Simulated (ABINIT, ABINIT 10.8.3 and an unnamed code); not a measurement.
## Do two plane-wave codes agree on SrClF (P4/nmm)?

At matched settings, how closely do two programs agree for SrClF (P4/nmm)?

Calculated with ABINIT 10.8.3 and the unnamed code; LDA and many-body steps on it, plane waves.

### 1. The starting structure

It takes space group P4/nmm (No. 129, tetragonal). The conventional cell has a = 4.126 Å, b = 4.126 Å, c = 6.958 Å, α = 90.00°, β = 90.00°, γ = 90.00°. Sr has 4 F at 2.49 Å and 6 Cl at 3.07 to 3.89 Å nearest. Nearest to Cl lie 6 Sr at 3.07 to 3.89 Å. F has 4 Sr at 2.49 Å nearest. Farther neighbours and most contacts between anions are not listed.

The cell and positions come from the Crystallography Open Database and are kept as given unless a step says otherwise.

### 2. Empty states on the mesh, 4×4×2 mesh, 320 bands

This step: ABINIT 10.8.3; DFT, LDA, plane waves, norm-conserving pseudopotentials.

The sums over transitions need many empty states on a uniform mesh; this step solves for them.

Input file run.abi:

```
acell 3*1.0 Angstrom
rprim 
  4.125900000000 0.000000000000 0.000000000000
  0.000000000000 4.125900000000 0.000000000000
  0.000000000000 0.000000000000 6.957900000000
ntypat 3
znucl 38 17 9
natom 6
typat 1 1 2 2 3 3
xred 
  0.500000000000 0.000000000000 0.201500000000
  0.000000000000 0.500000000000 0.798500000000
  0.500000000000 0.000000000000 0.642900000000
  0.000000000000 0.500000000000 0.357100000000
  0.000000000000 0.000000000000 0.000000000000
  0.500000000000 0.500000000000 0.000000000000
pp_dirpath "pseudos"
pseudos "Sr.upf, Cl.upf, F.upf"
ecut 36
ngkpt 4 4 2
nshiftk 1
shiftk 0 0 0
kptopt 1
chksymbreak 0
iscf -2
irdden 1
istwfk *1
nband 320
nbdbuf 28
tolwfr 1e-09
nstep 60
prtvol 0
indata_prefix "in"
outdata_prefix "out"
tmpdata_prefix "tmp"
```

The run is started by

```sh
OMP_NUM_THREADS=1 mpirun -n 4 abinit run.abi > log
```

Numbers of over 12 decimals in the logs are rounded to 6 here.

Output:

```text
.Version 10.8.3 of ABINIT. v10.8.2 released Aug 2026.

 Symmetries : space group P4/n m m (#129); Bravais tP (primitive tetrag.)
[... echo of the input left out ...]
== DATASET  1 ==================================================================
-   mpi_nproc: 4, omp_nthreads: 1 (-1 if OMP is not activated)

--- !DatasetInfo
iteration_state: {dtset: 1, }
dimensions: {natom: 6, nkpt: 12, mband: 320, nsppol: 1, nspinor: 1, nspden: 1, mpw: 8295, }
cutoff_energies: {ecut:  36.0, pawecutdg:  -1.0, }
[...]
3.58183    3.58580    3.59926    3.61761    3.61761    3.61794    3.64021    3.67809
   3.70398    3.70407    3.70667    3.71892    3.72968    3.73715    3.74377    3.75721
 prteigrs : prtvol=0 or 1, do not print more k-points.

== END DATASET(S) ==============================================================
================================================================================

 -outvars: echo values of variables after computation  --------
            nband         320
             nkpt          12
          spgroup         129
 [... the other variables as echoed above ...]

 Calculation completed.
```

The job ended after 8.9 min (4 MPI ranks of Arm Neoverse V1, shared host; peak memory 0.81 GiB).

This step gave:

- gap: 5.614 eV
- k of the valence top: 0, 0, 0
- k of the conduction bottom: 0, 0, 0
- least direct gap: 5.614 eV
- k points computed: 12
- lowest point of the top converged band, above the valence top: 91.2569 eV

On this mesh the gap is 5.614 eV.

The density comes from a self-consistent run that is not shown.

### 3. Screening, 4×4×2 mesh, 133 bands, screening to 141.5 eV

The RPA dielectric matrix is built and inverted for each q.

This step: RPA screening on LDA, plane waves, norm-conserving pseudopotentials.

Changes to run.abi since step 2:

```diff
@@ -24,10 +24,11 @@
 chksymbreak 0
-iscf -2
-irdden 1
 istwfk *1
-nband 320
-nbdbuf 28
-tolwfr 1e-09
-nstep 60
-prtvol 0
+occopt 1
+irdwfk 1
+optdriver 3
+nband 133
+ecuteps 5.2
+inclvkb 2
+awtr 1
+symchi 1
 indata_prefix "in"
```

Output:

```text
.Version 10.8.3 of ABINIT. v10.8.2 released Aug 2026.

 Symmetries : space group P4/n m m (#129); Bravais tP (primitive tetrag.)
[... echo of the input left out ...]
== DATASET  1 ==================================================================
-   mpi_nproc: 4, omp_nthreads: 1 (-1 if OMP is not activated)

--- !DatasetInfo
iteration_state: {dtset: 1, }
dimensions: {natom: 6, nkpt: 12, mband: 133, nsppol: 1, nspinor: 1, nspden: 1, mpw: 8295, }
cutoff_energies: {ecut:  36.0, pawecutdg:  -1.0, }
electrons: {nelect:   4.80000000E+01, charge:   0.00000000E+00, occopt:   1.00000000E+00, tsmear:   1.00000000E-02, }

 SCREENING: Calculation of the susceptibility and dielectric matrices

 Based on a program developped by R.W. Godby, V. Olevano, G. Onida, and L. Reining.
 Incorporated in ABINIT by V. Olevano, G.-M. Rignanese, and M. Torrent.
.Using double precision arithmetic ; gwpc =  8

[... cell and pseudopotentials left out ...]
--------------------------------------------------------------------------------

 ==== K-mesh for the wavefunctions ====
 Number of points in the irreducible wedge :    12
[... list of points left out ...]
 Together with 16 symmetry operations and time-reversal symmetry
 yields    32 points in the full Brillouin Zone.

 ==== Q-mesh for the screening function ====
 Number of points in the irreducible wedge :    12
[... list of points left out ...]
 Together with 16 symmetry operations and time-reversal symmetry
 yields    32 points in the full Brillouin Zone.

 setmesh: FFT mesh size selected  =    30x   30x   50
          total number of points  =        45000

 vcoul_init : cutoff-mode = AUXILIARY_FUNCTION
 q-points for optical limit:   1
     1)      0.000010    0.000020    0.000030

- screening: taking advantage of time-reversal symmetry
- Maximum band index for partially occupied states nbvw = 24
- Remaining bands to be divided among processors   nbcw = 109
- Number of bands treated by each node ~27

 Number of electrons calculated from density =   48.0000; Expected =   48.0000
 average of density, n =  0.060052
 r_s =    1.5841
 omega_plasma =   23.6385 [eV]

 calculating chi0 at frequencies [eV] :
  1    0.000000E+00    0.000000E+00
  2    0.000000E+00    2.363851E+01

--------------------------------------------------------------------------------
  q-point number  1        q = ( 0.000000, 0.000000, 0.000000) [r.l.u.]
--------------------------------------------------------------------------------
[... chi0 elements left out ...]
 For q-point:  0.000010 0.000020 0.000030
  dielectric constant =   2.8507
  dielectric constant without local fields =   3.2595

  Average fulfillment of the sum rule on Im[epsilon] for q-point    1 :     60.80  [%]
[... wings left out ...]
  q-point number  2        q = ( 0.250000, 0.000000, 0.000000) [r.l.u.]
--------------------------------------------------------------------------------
[... chi0 elements left out ...]
  Average fulfillment of the sum rule on Im[epsilon] for q-point    2 :     68.77  [%]

 [... 10 further q-points ...]
```

It took 4 min on 4 MPI ranks; peak memory 2.5 GiB.

This step gave:

| Quantity | Value |
| --- | --- |
| ε∞ with local fields, on this mesh, along the program's q direction | 2.851 |
| the same without local fields | 3.260 |
| plasma frequency | 23.64 eV |
| plane waves in the screening matrix | 437 |

Local fields lower ε∞ by 13 %. On a Γ-centred mesh this coarse the value itself is usually too large, while a short band sum pulls it down.

### 4. ABINIT, norm-conserving, Godby-Needs plasmon pole

The self-energy is evaluated for the states that the input lists, and the levels follow from it, in one-shot runs by the linearised quasiparticle equation.

This step: G0W0 on LDA, plane waves, norm-conserving pseudopotentials.

Changes to run.abi since step 3:

```diff
@@ -27,8 +27,15 @@
 irdwfk 1
-optdriver 3
+optdriver 4
 nband 133
+gwcalctyp 0
+ecutsigx 36
+symsigma 1
+nkptgw 1
+kptgw 
+  0.0000000000 0.0000000000 0.0000000000
+bdgw 
+  23 26
 ecuteps 5.2
-inclvkb 2
-awtr 1
-symchi 1
+irdscr 1
+ppmodel 1
 indata_prefix "in"
```

Output:

```text
.Version 10.8.3 of ABINIT. v10.8.2 released Aug 2026.

 Symmetries : space group P4/n m m (#129); Bravais tP (primitive tetrag.)
[... echo of the input left out ...]
== DATASET  1 ==================================================================
-   mpi_nproc: 4, omp_nthreads: 1 (-1 if OMP is not activated)

--- !DatasetInfo
iteration_state: {dtset: 1, }
dimensions: {natom: 6, nkpt: 12, mband: 133, nsppol: 1, nspinor: 1, nspden: 1, mpw: 8295, }
cutoff_energies: {ecut:  36.0, pawecutdg:  -1.0, }
electrons: {nelect:   4.80000000E+01, charge:   0.00000000E+00, occopt:   1.00000000E+00, tsmear:   1.00000000E-02, }

 SIGMA: Calculation of the GW corrections

 Based on a program developped by R.W. Godby, V. Olevano, G. Onida, and L. Reining.
 Incorporated in ABINIT by V. Olevano, G.-M. Rignanese, and M. Torrent.
.Using double precision arithmetic ; gwpc =  8

[... cell and pseudopotentials left out ...]
--------------------------------------------------------------------------------

 ==== K-mesh for the wavefunctions ====
 Number of points in the irreducible wedge :    12
[... list of points left out ...]
 Together with 16 symmetry operations and time-reversal symmetry
 yields    32 points in the full Brillouin Zone.

 ==== Q-mesh for screening function ====
 Number of points in the irreducible wedge :    12
[... list of points left out ...]
 Together with 16 symmetry operations and time-reversal symmetry
 yields    32 points in the full Brillouin Zone.

 vcoul_init : cutoff-mode = AUXILIARY_FUNCTION
 q-points for optical limit:   1
     1)      0.000010    0.000020    0.000030
 setmesh: FFT mesh size selected  =    48x   48x   75
          total number of points  =       172800

 Number of electrons calculated from density =   48.0000; Expected =   48.0000
 average of density, n =  0.060052
 r_s =    1.5841
 omega_plasma =   23.6385 [eV]

 === KS Band Gaps ===
  >>>> For spin  1
   Minimum direct gap =   5.6138 [eV], located at k-point      :   0.0000  0.0000  0.0000
   Fundamental gap    =   5.6138 [eV], Top of valence bands at :   0.0000  0.0000  0.0000
                                       Bottom of conduction at :   0.0000  0.0000  0.0000
 SIGMA fundamental parameters:
 PLASMON POLE MODEL  1
 number of plane-waves for SigmaX                 8295
 number of plane-waves for SigmaC and W            437
 number of plane-waves for wavefunctions          8295
 number of bands                                   133
 number of independent spin polarizations            1
 number of spinorial components                      1
 number of k-points in IBZ                          12
 number of q-points in IBZ                          12
 number of symmetry operations                      16
 number of k-points in BZ                           32
 number of q-points in BZ                           32
 number of frequencies for dSigma/dE                 9
 frequency step for dSigma/dE [eV]                0.25
 number of omega for Sigma on real axis              0
 max omega for Sigma on real axis  [eV]           0.00
 zcut for avoiding poles [eV]                     0.10

 EPSILON^-1 parameters (SCR file):
 dimension of the eps^-1 matrix on file            437
 dimension of the eps^-1 matrix used               437
 number of plane-waves for wavefunctions          8295
 number of bands                                   133
 number of q-points in IBZ                          12
 number of frequencies                               2
 number of real frequencies                          1
 number of imag frequencies                          1

 matrix elements of self-energy operator (all in [eV])

 Perturbative Calculation

--- !SelfEnergy_ee
iteration_state: {dtset: 1, }
kpoint     : [   0.000,    0.000,    0.000, ]
spin       : 1
KS_gap     :    5.614
QP_gap     :    8.786
Delta_QP_KS:    3.172
data: !SigmaeeData |
     Band     E0 <VxcDFT>   SigX SigC(E0)      Z dSigC/dE  Sig(E)    E-E0       E
       23   2.589 -14.696 -19.172   2.559   0.819  -0.221 -16.266  -1.570   1.019
       24   2.589 -14.696 -19.172   2.559   0.819  -0.221 -16.266  -1.570   1.019
       25   8.203  -9.633  -4.648  -3.135   0.866  -0.155  -8.032   1.602   9.804
       26   8.355 -10.055  -5.068  -3.342   0.861  -0.161  -8.638   1.417   9.772

== END DATASET(S) ==============================================================
================================================================================

 -outvars: echo values of variables after computation  --------
           etotal      0.0000000000E+00
            nband         133
             nkpt          12
          spgroup         129
 [... the other variables as echoed above ...]

 Calculation completed.
```

The job ended after 20 s (4 MPI ranks; peak memory 2.1 GiB).

Numbers from this step:

- G0W0 gap on the points computed: 8.753 eV
- starting gap on the mesh: 5.614 eV
- k of the valence top: 0, 0, 0
- k of the conduction bottom: 0, 0, 0
- Z at the valence top: 0.819
- Z at the conduction bottom: 0.861
- least direct G0W0 gap on the computed points: 8.753 eV

The gap on the mesh goes from 5.61 eV to 8.75 eV, a correction of +3.14 eV.

### 5. Screening, 4×4×2 mesh, 133 bands, screening to 141.5 eV

This step: RPA screening on LDA, plane waves, norm-conserving pseudopotentials.

Changes to run.abi since step 4:

```diff
@@ -27,15 +27,14 @@
 irdwfk 1
-optdriver 4
+optdriver 3
 nband 133
-gwcalctyp 0
-ecutsigx 36
-symsigma 1
-nkptgw 1
-kptgw 
-  0.0000000000 0.0000000000 0.0000000000
-bdgw 
-  23 26
 ecuteps 5.2
-irdscr 1
-ppmodel 1
+inclvkb 2
+awtr 1
+symchi 1
+gwcalctyp 2
+nfreqre 16
+freqremax 40 eV
+nfreqim 8
+spmeth 1
+nomegasf 120
 indata_prefix "in"
```

Output:

```text
.Version 10.8.3 of ABINIT. v10.8.2 released Aug 2026.

 Symmetries : space group P4/n m m (#129); Bravais tP (primitive tetrag.)
[... echo of the input left out ...]
== DATASET  1 ==================================================================
-   mpi_nproc: 4, omp_nthreads: 1 (-1 if OMP is not activated)

--- !DatasetInfo
iteration_state: {dtset: 1, }
dimensions: {natom: 6, nkpt: 12, mband: 133, nsppol: 1, nspinor: 1, nspden: 1, mpw: 8295, }
cutoff_energies: {ecut:  36.0, pawecutdg:  -1.0, }
electrons: {nelect:   4.80000000E+01, charge:   0.00000000E+00, occopt:   1.00000000E+00, tsmear:   1.00000000E-02, }

 SCREENING: Calculation of the susceptibility and dielectric matrices

 Based on a program developped by R.W. Godby, V. Olevano, G. Onida, and L. Reining.
 Incorporated in ABINIT by V. Olevano, G.-M. Rignanese, and M. Torrent.
.Using double precision arithmetic ; gwpc =  8

[... cell and pseudopotentials left out ...]
--------------------------------------------------------------------------------

 ==== K-mesh for the wavefunctions ====
 Number of points in the irreducible wedge :    12
[... list of points left out ...]
 Together with 16 symmetry operations and time-reversal symmetry
 yields    32 points in the full Brillouin Zone.

 ==== Q-mesh for the screening function ====
 Number of points in the irreducible wedge :    12
[... list of points left out ...]
 Together with 16 symmetry operations and time-reversal symmetry
 yields    32 points in the full Brillouin Zone.

 setmesh: FFT mesh size selected  =    30x   30x   50
          total number of points  =        45000

 vcoul_init : cutoff-mode = AUXILIARY_FUNCTION
 q-points for optical limit:   1
     1)      0.000010    0.000020    0.000030

- screening: taking advantage of time-reversal symmetry
- Maximum band index for partially occupied states nbvw = 24
- Remaining bands to be divided among processors   nbcw = 109
- Number of bands treated by each node ~27

 Number of electrons calculated from density =   48.0000; Expected =   48.0000
 average of density, n =  0.060052
 r_s =    1.5841
 omega_plasma =   23.6385 [eV]

 calculating chi0 at frequencies [eV] :
  1    0.000000E+00    0.000000E+00
  2    2.666667E+00    0.000000E+00
  3    5.333333E+00    0.000000E+00
[...]
23    0.000000E+00    6.020318E+01
 24    0.000000E+00    8.476673E+01

--------------------------------------------------------------------------------
  q-point number  1        q = ( 0.000000, 0.000000, 0.000000) [r.l.u.]
--------------------------------------------------------------------------------
[... chi0 elements left out ...]
  [... further frequencies ...]

 No. of calculated frequencies >  15, stop printing
 For q-point:  0.000010 0.000020 0.000030
  dielectric constant =   2.8533
  dielectric constant without local fields =   3.2629

  Average fulfillment of the sum rule on Im[epsilon] for q-point    1 :     60.80  [%]
[... wings left out ...]
  q-point number  2        q = ( 0.250000, 0.000000, 0.000000) [r.l.u.]
--------------------------------------------------------------------------------
[... chi0 elements left out ...]
  [... further frequencies ...]

 No. of calculated frequencies >  15, stop printing
  Average fulfillment of the sum rule on Im[epsilon] for q-point    2 :     68.77  [%]

 [... 10 further q-points ...]
```

The job ended after 6.3 min (4 MPI ranks; peak memory 3.6 GiB).

This step gave:

| Property | Result |
| --- | --- |
| ε∞ with local fields, on this mesh, along the program's q direction | 2.853 |
| the same without local fields | 3.263 |
| plasma frequency | 23.64 eV |
| plane waves in the screening matrix | 437 |

(Continued in part 2 of 2.)

[Paths, hosts, dates, memory and timing lines, banners, echoed tables and standing remarks are left out of the program output.]

[Logs are printed without paths, hosts, clocks, repeated set-up lines and the standing remarks that a program may print on its own settings, such as how far it seeks lower states.]

[Runs of the session that timed out or met a known fault of the program may be left out.]

[Hosts, paths, dates, database ids (printed as entryN), source tags and the programs' standing remarks are cut or masked in the printed files.]

[G0W0 gaps are taken among the corrected bands and points alone; a level outside them can change the order at an edge.]

[Where the unnamed code stands beside ABINIT at settings called matched, ABINIT's density can come from a denser mesh and the files from another edition; pairs whose starting gaps differed by over 0.03 eV were left out, so agreement reads better than it is.]
